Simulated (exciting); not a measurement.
# LiLuO2: the Lu L₃ edge from the Bethe–Salpeter equation

How far do the exchange and direct terms reshape the Lu L₃ edge of LiLuO2?

Method: X-ray absorption, core-level Bethe-Salpeter equation, exchange and statically screened direct term, Tamm-Dancoff, all-electron LAPW+lo LDA, in exciting sodium.

**1. The structure**

The structure is trigonal, space group R-3m (No. 166). The conventional cell has a = 3.274 Å, b = 3.274 Å, c = 15.098 Å, α = 90.00°, β = 90.00°, γ = 120.00°. Lu has 6 O at 2.22 Å nearest. Nearest to O lie 3 Lu at 2.22 Å and 3 Li at 2.32 Å. Nearest to Li lie 6 O at 2.32 Å. Farther neighbours and most contacts between anions are not listed.

As a file:

```
Lu O Li
1.0
     1.63692    0.94507    5.03253
    -1.63692    0.94507    5.03253
     0.00000   -1.89015    5.03253
Lu O Li
1 2 1
Direct
  0.50000 0.50000 0.50000
  0.75611 0.75611 0.75611
  0.24389 0.24389 0.24389
  0.00000 0.00000 0.00000
```

Differences between curves are given as r.m.s. difference over r.m.s. height.

**2. The self-consistent potential**

The species files are the program's own, with muffin-tin radii set in the input.

The input, input.xml:

```
<input>
  <title>LiLuO2</title>
  <structure speciespath="." autormt="false" epslat="1.0e-5">
    <crystal>
      <basevect>3.0933263910 1.7859328245 9.5100967498</basevect>
      <basevect>-3.0933263910 1.7859328245 9.5100967498</basevect>
      <basevect>0.0000000000 -3.5718656490 9.5100967498</basevect>
    </crystal>
    <species speciesfile="Lu.xml" rmt="2.240">
      <atom coord="0.5000000000 0.5000000000 0.5000000000"/>
    </species>
    <species speciesfile="O.xml" rmt="1.831">
      <atom coord="0.7561130000 0.7561130000 0.7561130000"/>
      <atom coord="0.2438870000 0.2438870000 0.2438870000"/>
    </species>
    <species speciesfile="Li.xml" rmt="2.300">
      <atom coord="0.0000000000 0.0000000000 0.0000000000"/>
    </species>
  </structure>
  <groundstate do="fromscratch" xctype="LDA_PW" ngridk="4 4 4" rgkmax="7" gmaxvr="14" nempty="8" swidth="0.001" maxscl="100" epsengy="1e-5"/>
</input>
```

Started as:

```
OMP_NUM_THREADS=1 mpirun -n 4 exciting
```

Log:

```text
EXCITING SODIUM started
********************************************************************************
* Ground-state run starting from atomic densities                              *
********************************************************************************
+ Starting initialization                                                      +
 Lattice vectors (cartesian) :
      3.0933263910      1.7859328245      9.5100967498
     -3.0933263910      1.7859328245      9.5100967498
      0.0000000000     -3.5718656490      9.5100967498
 Reciprocal lattice vectors (cartesian) :
      1.0156033527      0.5863588691      0.2202285799
     -1.0156033527      0.5863588691      0.2202285799
      0.0000000000     -1.1727177381      0.2202285799
 Unit cell volume                           :     315.2296442373
 Brillouin zone volume                      :       0.7868873311
 Species :    1 (Lu)
     parameters loaded from                 :    Lu.xml
     name                                   :    lutetium
     nuclear charge                         :     -71.00000000
     electronic charge                      :      71.00000000
     atomic mass                            :  318945.32950000
     muffin-tin radius                      :       2.24000000
     # of radial points in muffin-tin       :     600
     atomic positions (lattice) :
       1 :   0.00000000  0.00000000  0.00000000
 Species :    2 (O)
     parameters loaded from                 :    O.xml
     name                                   :    oxygen
     nuclear charge                         :      -8.00000000
     electronic charge                      :       8.00000000
     atomic mass                            :   29165.12203000
     muffin-tin radius                      :       1.83100000
     # of radial points in muffin-tin       :     250
     atomic positions (lattice) :
       1 :   0.25611300  0.25611300  0.25611300
       2 :   0.74388700  0.74388700  0.74388700
 Species :    3 (Li)
     parameters loaded from                 :    Li.xml
     name                                   :    lithium
     nuclear charge                         :      -3.00000000
     electronic charge                      :       3.00000000
     atomic mass                            :   12652.66897000
     muffin-tin radius                      :       2.30000000
     # of radial points in muffin-tin       :     250
     atomic positions (lattice) :
       1 :   0.50000000  0.50000000  0.50000000
 Total number of atoms per unit cell        :       4
 Spin treatment                             :    spin-unpolarised
 Number of Bravais lattice symmetries       :      12
 Number of crystal symmetries               :      12
 k-point grid                               :       4    4    4
 Total number of k-points                   :      13
 k-point set is reduced with crystal symmetries
 R^MT_min * |G+k|_max (rgkmax)              :       7.00000000
 Species with R^MT_min                      :       2 (O)
 Maximum |G+k| for APW functions            :       3.82304752
 Maximum |G| for potential and density      :      14.00000000
 G-vector grid sizes                        :      48    48    48
 Total number of G-vectors                  :   14587
 Maximum angular momentum used for
     APW functions                          :       8
     computing H and O matrix elements      :       8
     potential and density                  :       8
     inner part of muffin-tin               :       2
 Total nuclear charge                       :     -90.00000000
 Total electronic charge                    :      90.00000000
 Total core charge                          :      50.00000000
 Total valence charge                       :      40.00000000
 Number of empty states                     :       8
 Total number of valence states             :      29
 Maximum Hamiltonian size                   :     330
 Maximum number of plane-waves              :     300
 Total number of local-orbitals             :      30
 Exchange-correlation type                  :       3
     Perdew-Wang, Phys. Rev. B 45, 13244 (1992)
 Smearing scheme                            :    Gaussian
 Smearing width                             :       0.00100000
 Using multisecant Broyden potential mixing
+ Ending initialization                                                        +
********************************************************************************
* Groundstate module started                                                   *
********************************************************************************
 Output level for this task is set to normal
+ Self-consistent loop started                                                 +
 Density and potential initialised from atomic data
+ SCF iteration number :    1                                                  +
 Total energy                               :    -14713.41551810
 _______________________________________________________________
 Fermi energy                               :         0.22732188
 Kinetic energy                             :     16409.99869379
 Coulomb energy                             :    -30811.69408431
 Exchange energy                            :      -303.09141534
 Correlation energy                         :        -8.62871223
 DOS at Fermi energy (states/Ha/cell)       :         0.00000000
 Electron charges :
     core                                   :        50.00000000
     core leakage                           :         0.00004344
     valence                                :        40.00000000
     interstitial                           :         3.17640542
     charge in muffin-tin spheres :
                  atom     1    Lu          :        67.92236185
                  atom     2     O          :         8.30933146
                  atom     3     O          :         8.30933146
                  atom     4    Li          :         2.28256980
     total charge in muffin-tins            :        86.82359458
     total charge                           :        90.00000000
 Estimated fundamental gap                  :         0.13311741
        valence-band maximum at    1      0.0000  0.0000  0.0000
     conduction-band minimum at    1      0.0000  0.0000  0.0000
[... further iterations ...]
| Convergence targets achieved. Performing final SCF iteration                 +
 Total energy                               :    -14729.63967407
 _______________________________________________________________
 Fermi energy                               :         0.22840081
 Kinetic energy                             :     16396.79729674
 Coulomb energy                             :    -30815.00013786
 Exchange energy                            :      -302.82665880
 Correlation energy                         :        -8.61017415
 DOS at Fermi energy (states/Ha/cell)       :         0.00000000
 Electron charges :
     core                                   :        50.00000000
     core leakage                           :         0.00004195
     valence                                :        40.00000000
     interstitial                           :         3.77092368
     charge in muffin-tin spheres :
                  atom     1    Lu          :        68.25078248
                  atom     2     O          :         7.78804135
                  atom     3     O          :         7.78804135
                  atom     4    Li          :         2.40221114
     total charge in muffin-tins            :        86.22907632
     total charge                           :        90.00000000
 Estimated fundamental gap                  :         0.15265252
        valence-band maximum at    1      0.0000  0.0000  0.0000
     conduction-band minimum at    7      0.5000  0.5000  0.0000
+ Self-consistent loop stopped                                                 +
 STATE.OUT is written
********************************************************************************
* Groundstate module stopped                                                   *
********************************************************************************
 Total time spent (seconds)                 :        29.05
- CAUTION! Warnings have been written in file WARNING.OUT !                    -
| EXCITING SODIUM stopped                                                      =
```

Run time: 30 s. Hardware: 4 MPI ranks of Arm Neoverse V1, shared host.

The warnings file holds hints only, no warning.

The mesh shows a gap of 4.15 eV. Core levels (Dirac, from the valence top):

```
atom  level  energy (eV)
  Lu  3s1/2      -2424.9
  Lu  3p1/2      -2209.5
  Lu  3p3/2      -1971.5
  Lu  3d3/2      -1604.9
  Lu  3d5/2      -1552.9
  Lu  4s1/2       -475.7
  Lu  4p1/2       -388.1
  Lu  4p3/2       -333.7
  Lu  4d3/2       -189.4
  Lu  4d5/2       -179.4
   O  1s1/2       -499.9
```

**3. A richer basis for the empty states**

Each species file gets more local orbitals, built from u and its energy derivative at 0.15 Ha and u at 0.9 Ha.

input.xml is that of step 2.

The input, SPECIES.xml, added lines:

```
<lo l="L">  <!-- L = 0, 1, 2, and 3 from Cs on -->
  <wf matchingOrder="0" trialEnergy="0.1500" searchE="false"/>
  <wf matchingOrder="1" trialEnergy="0.1500" searchE="false"/>
  <wf matchingOrder="0" trialEnergy="0.9000" searchE="false"/>
</lo>
```

Started as:

```
OMP_NUM_THREADS=1 mpirun -n 4 exciting
```

Log:

```text
EXCITING SODIUM started
********************************************************************************
* Ground-state run starting from atomic densities                              *
********************************************************************************
+ Starting initialization                                                      +
[... lattice and species ...]
 Spin treatment                             :    spin-unpolarised
 Number of Bravais lattice symmetries       :      12
[...]
+ Self-consistent loop stopped                                                 +
 STATE.OUT is written
********************************************************************************
* Groundstate module stopped                                                   *
********************************************************************************
 Total time spent (seconds)                 :        33.47
- CAUTION! Warnings have been written in file WARNING.OUT !                    -
| EXCITING SODIUM stopped                                                      =
[key lines of the parts left out:]
Total energy                               :    -14729.64149897
Fermi energy                               :         0.22888598
```

The job ended after 34 s (4 MPI ranks).

Against the first ground state the total energy moves by -12 meV an atom and the gap by -0.01 eV.

[end of part 1 of 3]

[Banner, clock and machine lines of the logs are left out without a mark of their own.]

[Logs are printed without paths, hosts, clocks, repeated set-up lines and the standing remarks that a program may print on its own settings, such as how far it seeks lower states.]

[Hosts, paths, dates, database ids (printed as entryN), source tags and the programs' standing remarks are cut or masked in the printed files.]
